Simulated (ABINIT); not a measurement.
SrAlGeH (P3m1), treated twice.

Symmetry: P3m1, No. 156, trigonal system. Conventional cell: a = 4.266 Å, b = 4.266 Å, c = 4.967 Å, α = 90.00°, β = 90.00°, γ = 120.00°. Nearest to Sr lie 3 H at 2.51 Å. Nearest to Al lie 1 H at 1.75 Å and 3 Ge at 2.52 Å. Ge has 3 Al at 2.52 Å nearest. Nearest to H lie 1 Al at 1.75 Å and 3 Sr at 2.51 Å. Farther neighbours are not listed.

```
Sr Al Ge H
1.0
     4.26579    0.00000    0.00000
    -2.13290    3.69428    0.00000
     0.00000    0.00000    4.96727
Sr Al Ge H
1 1 1 1
Cartesian
  0.0000 2.4629 0.0229
  0.0000 0.0000 2.2753
  2.1329 1.2314 2.7881
  0.0000 0.0000 0.5228
```

The cell and positions are those that the Materials Project relaxed with its own functionals (PBE, PBE+U or r2SCAN), kept fixed.

The first (ABINIT, G0W0 on LDA, norm-conserving files, 3×3×2 mesh, 69 bands, screening to 106.1 eV, Godby-Needs plasmon pole) moved the gap on the mesh from 1.01 eV to 1.36 eV.

Q: What gap does the second give (ABINIT, evGW on LDA, norm-conserving files, 3×3×2 mesh, 69 bands, screening to 106.1 eV, Godby-Needs plasmon pole, carried to self-consistency)?

1.46 eV, that is +0.11 eV from the first. Updating W too weakens the screening and widens the gap further.

A denser mesh or path gives a starting gap of 0.66 eV: the GW mesh misses a band edge, so its gaps are not the fundamental one.

The 3×3×2 mesh is coarse for this cell, which bears on the long-range parts of exchange and screening.

Wall times in the study that this comes from, which may hold more runs than are used here (ABINIT, LDA, SrAlGeH, 4 atoms, cutoff 56 Ha), on shared hosts:

| run | k-mesh | bands | screening cutoff | frequencies | hardware | runs | wall time |
| --- | --- | --- | --- | --- | --- | --- | --- |
| SCF | 6×6×4 | – | – | – | 8 MPI ranks of Arm Neoverse V1 | 1 | 46 s |
| states at fixed density | 3×3×2 | 75 | – | – | 6 MPI ranks of Arm Neoverse V1 | 1 | 29 s |
| screening | 3×3×2 | 69 | 3.9 Ha | plasmon pole | 8 MPI ranks of Arm Neoverse V1 | 1 | 14 s |
| G0W0 self-energy | 3×3×2 | 69 | 3.9 Ha | plasmon pole | 8 MPI ranks of Arm Neoverse V1 | 1 | 7.6 s |
| screening, one cycle | 3×3×2 | 69 | 3.9 Ha | plasmon pole | 8 MPI ranks of Arm Neoverse V1 | 4 | 9.1 to 9.7 s each |
| evGW self-energy, one cycle | 3×3×2 | 69 | 3.9 Ha | plasmon pole | 8 MPI ranks of Arm Neoverse V1 | 2 | 20 to 21 s each |

Each time is that of one step. Some steps read the files of earlier runs, which need not all be listed here.

[Paths, hosts, dates, memory and timing lines, banners, echoed tables and standing remarks are left out of the program output.]

[Logs are printed without paths, hosts, clocks, repeated set-up lines and the standing remarks that a program may print on its own settings, such as how far it seeks lower states.]

[Runs of the session that timed out or met a known fault of the program may be left out.]

[Hosts, paths, dates, database ids (printed as entryN), source tags and the programs' standing remarks are cut or masked in the printed files.]

[G0W0 gaps are taken among the corrected bands and points alone; a level outside them can change the order at an edge.]

[Where the unnamed code stands beside ABINIT at settings called matched, ABINIT's density can come from a denser mesh and the files from another edition; pairs whose starting gaps differed by over 0.03 eV were left out, so agreement reads better than it is.]
